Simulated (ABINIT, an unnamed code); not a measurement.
# A GW chain in ABINIT: AlHO2 (Pmn2_1), part 3 of 3

How does a plane-wave GW calculation on AlHO2 (Pmn2_1) run from the first input to the gap?

ABINIT 10.8.3; LDA and many-body steps on it, plane waves. Known limits of the many-body steps: not at the basis limit; coarse k mesh.

So far. Step 3 (Bands along the symmetry lines): The gap is 6.012 eV, as in the run before at this level. Step 4 (Empty states on the mesh, 4×2×2 mesh, 47 bands): On this mesh the gap is 6.012 eV.

## Step 5: Screening, 4×2×2 mesh, 43 bands, screening to 98 eV

The RPA dielectric matrix is built and inverted for each q.

This step: RPA screening on LDA, plane waves, norm-conserving pseudopotentials.

run.abi reads:

```
acell 3*1.0 Angstrom
rprim 
  2.832030000000 0.000000000000 0.000000000000
  0.000000000000 4.224170000000 0.000000000000
  0.000000000000 0.000000000000 4.712470000000
ntypat 3
znucl 13 1 8
natom 8
typat 1 1 2 2 3 3 3 3
xred 
  0.000000000000 0.725100000000 -0.000000000000
  0.500000000000 0.274900000000 0.500000000000
  0.000000000000 0.800200000000 0.483400000000
  0.500000000000 0.199800000000 0.983400000000
  0.000000000000 0.501300000000 0.656000000000
  0.500000000000 0.498700000000 0.156000000000
  0.000000000000 0.000800000000 0.353000000000
  0.500000000000 0.999200000000 0.853000000000
pp_dirpath "pseudos"
pseudos "Al.upf, H.upf, O.upf"
ecut 36
ngkpt 4 2 2
nshiftk 1
shiftk 0 0 0
kptopt 1
chksymbreak 0
istwfk *1
occopt 1
irdwfk 1
optdriver 3
nband 43
ecuteps 3.6
inclvkb 2
awtr 1
symchi 1
indata_prefix "in"
outdata_prefix "out"
tmpdata_prefix "tmp"
```

The run is started by

```sh
> OMP_NUM_THREADS=1 mpirun -n 4 abinit run.abi > log
```

Numbers of over 12 decimals in the logs are rounded to 6 here.

What it wrote:

```text
.Version 10.8.3 of ABINIT. v10.8.2 released Aug 2026.

 Symmetries : space group Pm n 2_1 (# 31); Bravais oP (primitive ortho.)
[... echo of the input left out ...]
== DATASET  1 ==================================================================
-   mpi_nproc: 4, omp_nthreads: 1 (-1 if OMP is not activated)

--- !DatasetInfo
iteration_state: {dtset: 1, }
dimensions: {natom: 8, nkpt: 12, mband: 43, nsppol: 1, nspinor: 1, nspden: 1, mpw: 3944, }
cutoff_energies: {ecut:  36.0, pawecutdg:  -1.0, }
electrons: {nelect:   3.20000000E+01, charge:   0.00000000E+00, occopt:   1.00000000E+00, tsmear:   1.00000000E-02, }

 SCREENING: Calculation of the susceptibility and dielectric matrices

 Based on a program developped by R.W. Godby, V. Olevano, G. Onida, and L. Reining.
 Incorporated in ABINIT by V. Olevano, G.-M. Rignanese, and M. Torrent.
.Using double precision arithmetic ; gwpc =  8

[... cell and pseudopotentials left out ...]
--------------------------------------------------------------------------------

 ==== K-mesh for the wavefunctions ====
 Number of points in the irreducible wedge :    12
[... list of points left out ...]
 Together with  4 symmetry operations and time-reversal symmetry
 yields    16 points in the full Brillouin Zone.

 ==== Q-mesh for the screening function ====
 Number of points in the irreducible wedge :    12
[... list of points left out ...]
 Together with  4 symmetry operations and time-reversal symmetry
 yields    16 points in the full Brillouin Zone.

 setmesh: FFT mesh size selected  =    20x   30x   32
          total number of points  =        19200

 vcoul_init : cutoff-mode = AUXILIARY_FUNCTION
 q-points for optical limit:   1
     1)      0.000010    0.000020    0.000030

- screening: taking advantage of time-reversal symmetry
- Maximum band index for partially occupied states nbvw = 16
- Remaining bands to be divided among processors   nbcw = 27
- Number of bands treated by each node ~6

 Number of electrons calculated from density =   32.0000; Expected =   32.0000
 average of density, n =  0.084113
 r_s =    1.4158
 omega_plasma =   27.9762 [eV]

 calculating chi0 at frequencies [eV] :
  1    0.000000E+00    0.000000E+00
  2    0.000000E+00    2.797618E+01

--------------------------------------------------------------------------------
  q-point number  1        q = ( 0.000000, 0.000000, 0.000000) [r.l.u.]
--------------------------------------------------------------------------------
[... chi0 elements left out ...]
 For q-point:  0.000010 0.000020 0.000030
  dielectric constant =   3.1429
  dielectric constant without local fields =   3.2734

  Average fulfillment of the sum rule on Im[epsilon] for q-point    1 :     31.85  [%]
[... wings left out ...]
  q-point number  2        q = ( 0.250000, 0.000000, 0.000000) [r.l.u.]
--------------------------------------------------------------------------------
[... chi0 elements left out ...]
  Average fulfillment of the sum rule on Im[epsilon] for q-point    2 :     44.16  [%]

 [... 10 further q-points ...]
```

Numbers from this step:

```yaml
eps_infinity_with_local_fields_on_this_mesh_along_the_program_s_q_direction: 3.143
the_same_without_local_fields: 3.273
plasma_frequency: 27.98 eV
plane_waves_in_the_screening_matrix: 125
```

Local fields lower ε∞ by 4 %. On a Γ-centred mesh this coarse the value itself is usually too large, while a short band sum pulls it down.

## Step 6: Self-energy, 4×2×2 mesh, 43 bands, screening to 98 eV

The self-energy is evaluated for the states that the input lists, and the levels follow from it, in one-shot runs by the linearised quasiparticle equation.

This step: G0W0 on LDA, plane waves, norm-conserving pseudopotentials.

run.abi, as its differences from that of step 5:

```diff
@@ -29,8 +29,15 @@
 irdwfk 1
-optdriver 3
+optdriver 4
 nband 43
+gwcalctyp 0
+ecutsigx 36
+symsigma 1
+nkptgw 1
+kptgw 
+  0.0000000000 0.0000000000 0.0000000000
+bdgw 
+  15 18
 ecuteps 3.6
-inclvkb 2
-awtr 1
-symchi 1
+irdscr 1
+ppmodel 1
 indata_prefix "in"
```

What it wrote:

```text
.Version 10.8.3 of ABINIT. v10.8.2 released Aug 2026.

 Symmetries : space group Pm n 2_1 (# 31); Bravais oP (primitive ortho.)
[... echo of the input left out ...]
== DATASET  1 ==================================================================
-   mpi_nproc: 4, omp_nthreads: 1 (-1 if OMP is not activated)

--- !DatasetInfo
iteration_state: {dtset: 1, }
dimensions: {natom: 8, nkpt: 12, mband: 43, nsppol: 1, nspinor: 1, nspden: 1, mpw: 3944, }
cutoff_energies: {ecut:  36.0, pawecutdg:  -1.0, }
electrons: {nelect:   3.20000000E+01, charge:   0.00000000E+00, occopt:   1.00000000E+00, tsmear:   1.00000000E-02, }

 SIGMA: Calculation of the GW corrections

 Based on a program developped by R.W. Godby, V. Olevano, G. Onida, and L. Reining.
 Incorporated in ABINIT by V. Olevano, G.-M. Rignanese, and M. Torrent.
.Using double precision arithmetic ; gwpc =  8

[... cell and pseudopotentials left out ...]
--------------------------------------------------------------------------------

 ==== K-mesh for the wavefunctions ====
 Number of points in the irreducible wedge :    12
[... list of points left out ...]
 Together with  4 symmetry operations and time-reversal symmetry
 yields    16 points in the full Brillouin Zone.

 ==== Q-mesh for screening function ====
 Number of points in the irreducible wedge :    12
[... list of points left out ...]
 Together with  4 symmetry operations and time-reversal symmetry
 yields    16 points in the full Brillouin Zone.

 vcoul_init : cutoff-mode = AUXILIARY_FUNCTION
 q-points for optical limit:   1
     1)      0.000010    0.000020    0.000030
 setmesh: FFT mesh size selected  =    30x   45x   50
          total number of points  =        67500

 Number of electrons calculated from density =   32.0000; Expected =   32.0000
 average of density, n =  0.084113
 r_s =    1.4158
 omega_plasma =   27.9762 [eV]

 === KS Band Gaps ===
  >>>> For spin  1
   Minimum direct gap =   6.0114 [eV], located at k-point      :   0.0000  0.0000  0.0000
   Fundamental gap    =   6.0114 [eV], Top of valence bands at :   0.0000  0.0000  0.0000
                                       Bottom of conduction at :   0.0000  0.0000  0.0000
 SIGMA fundamental parameters:
 PLASMON POLE MODEL  1
 number of plane-waves for SigmaX                 3891
 number of plane-waves for SigmaC and W            125
 number of plane-waves for wavefunctions          3891
 number of bands                                    43
 number of independent spin polarizations            1
 number of spinorial components                      1
 number of k-points in IBZ                          12
 number of q-points in IBZ                          12
 number of symmetry operations                       4
 number of k-points in BZ                           16
 number of q-points in BZ                           16
 number of frequencies for dSigma/dE                 9
 frequency step for dSigma/dE [eV]                0.25
 number of omega for Sigma on real axis              0
 max omega for Sigma on real axis  [eV]           0.00
 zcut for avoiding poles [eV]                     0.10

 EPSILON^-1 parameters (SCR file):
 dimension of the eps^-1 matrix on file            125
 dimension of the eps^-1 matrix used               125
 number of plane-waves for wavefunctions          3891
 number of bands                                    43
 number of q-points in IBZ                          12
 number of frequencies                               2
 number of real frequencies                          1
 number of imag frequencies                          1

 matrix elements of self-energy operator (all in [eV])

 Perturbative Calculation

--- !SelfEnergy_ee
iteration_state: {dtset: 1, }
kpoint     : [   0.000,    0.000,    0.000, ]
spin       : 1
KS_gap     :    6.011
QP_gap     :    8.574
Delta_QP_KS:    2.563
data: !SigmaeeData |
     Band     E0 <VxcDFT>   SigX SigC(E0)      Z dSigC/dE  Sig(E)    E-E0       E
       15   4.265 -20.436 -25.850   4.636   0.820  -0.220 -21.073  -0.637   3.628
       16   4.487 -20.268 -25.746   4.688   0.819  -0.222 -20.914  -0.647   3.841
       17  10.499 -14.157  -8.890  -3.033   0.858  -0.166 -12.241   1.916  12.415
       18  13.455 -10.364  -4.654  -3.209   0.873  -0.145  -8.180   2.185  15.639

== END DATASET(S) ==============================================================
================================================================================

 -outvars: echo values of variables after computation  --------
           etotal      0.0000000000E+00
            nband          43
             nkpt          12
          spgroup          31
 [... the other variables as echoed above ...]

 Calculation completed.
```

Numbers from this step:

```
G0W0 gap on the points computed              : 8.574 eV
starting gap on the mesh                     : 6.012 eV
k of the valence top                         : 0, 0, 0
k of the conduction bottom                   : 0, 0, 0
Z at the valence top                         : 0.819
Z at the conduction bottom                   : 0.858
least direct G0W0 gap on the computed points : 8.574 eV
```

The gap on the mesh goes from 6.01 eV to 8.57 eV, a correction of +2.56 eV.

Limits: finite bands, cutoff and mesh; coarse k mesh. v1 is the top filled band, c1 the lowest empty one. The levels before and after the correction (eV, zero at the valence-band top of each column):

|  | conduction bottom | valence top |
| --- | --- | --- |
| Kohn-Sham | 6.01 | 0.00 |
| G0W0 | 8.57 | 0.00 |

|  | level | energy (eV) |
| --- | --- | --- |
| Kohn-Sham | Γ v2 | -0.223 |
| Kohn-Sham | Γ v1 | 0.000 |
| Kohn-Sham | Γ c1 | 6.012 |
| Kohn-Sham | Γ c2 | 8.968 |
| G0W0 | Γ v2 | -0.213 |
| G0W0 | Γ v1 | 0.000 |
| G0W0 | Γ c1 | 8.574 |
| G0W0 | Γ c2 | 11.798 |

## Step 8: Summary of results

```json
{"LDA gap": "6.01 eV, direct", "G0W0 gap on the mesh": "8.57 eV", "GW settings": "4×2×2 mesh, 43 bands, screening to 98 eV, Godby-Needs plasmon pole", "known limits": "not at the basis limit; coarse k mesh"}
```

G0W0 moves the gap on the mesh from 6.01 eV to 8.57 eV (+2.56 eV), with Z of 0.82 and 0.86 at the edges. Local fields lower the RPA ε∞ on this mesh from 3.27 to 3.14; a Γ-centred mesh this coarse tends to raise both, most where the direct gap is narrow, while a short band sum lowers them. Only 1 of the mesh's irreducible points was corrected, so a valley elsewhere could overtake. The dearest step here is «ground state». Bands and cutoff are finite, so the gap is not at the basis limit. The miss can reach some tenths of an eV and take either sign; the mesh is an error of its own. In the G0W0 run levels were corrected at 1 k point alone, so a gap called «on the mesh» is the least over those, and an edge elsewhere would be missed. The 4×2×2 mesh is coarse for this cell, which bears on the long-range parts of exchange and screening.

[Paths, hosts, dates, memory and timing lines, banners, echoed tables and standing remarks are left out of the program output.]

[Logs are printed without paths, hosts, clocks, repeated set-up lines and the standing remarks that a program may print on its own settings, such as how far it seeks lower states.]

[Runs of the session that timed out or met a known fault of the program may be left out.]

[Hosts, paths, dates, database ids (printed as entryN), source tags and the programs' standing remarks are cut or masked in the printed files.]

[G0W0 gaps are taken among the corrected bands and points alone; a level outside them can change the order at an edge.]

[Where the unnamed code stands beside ABINIT at settings called matched, ABINIT's density can come from a denser mesh and the files from another edition; pairs whose starting gaps differed by over 0.03 eV were left out, so agreement reads better than it is.]
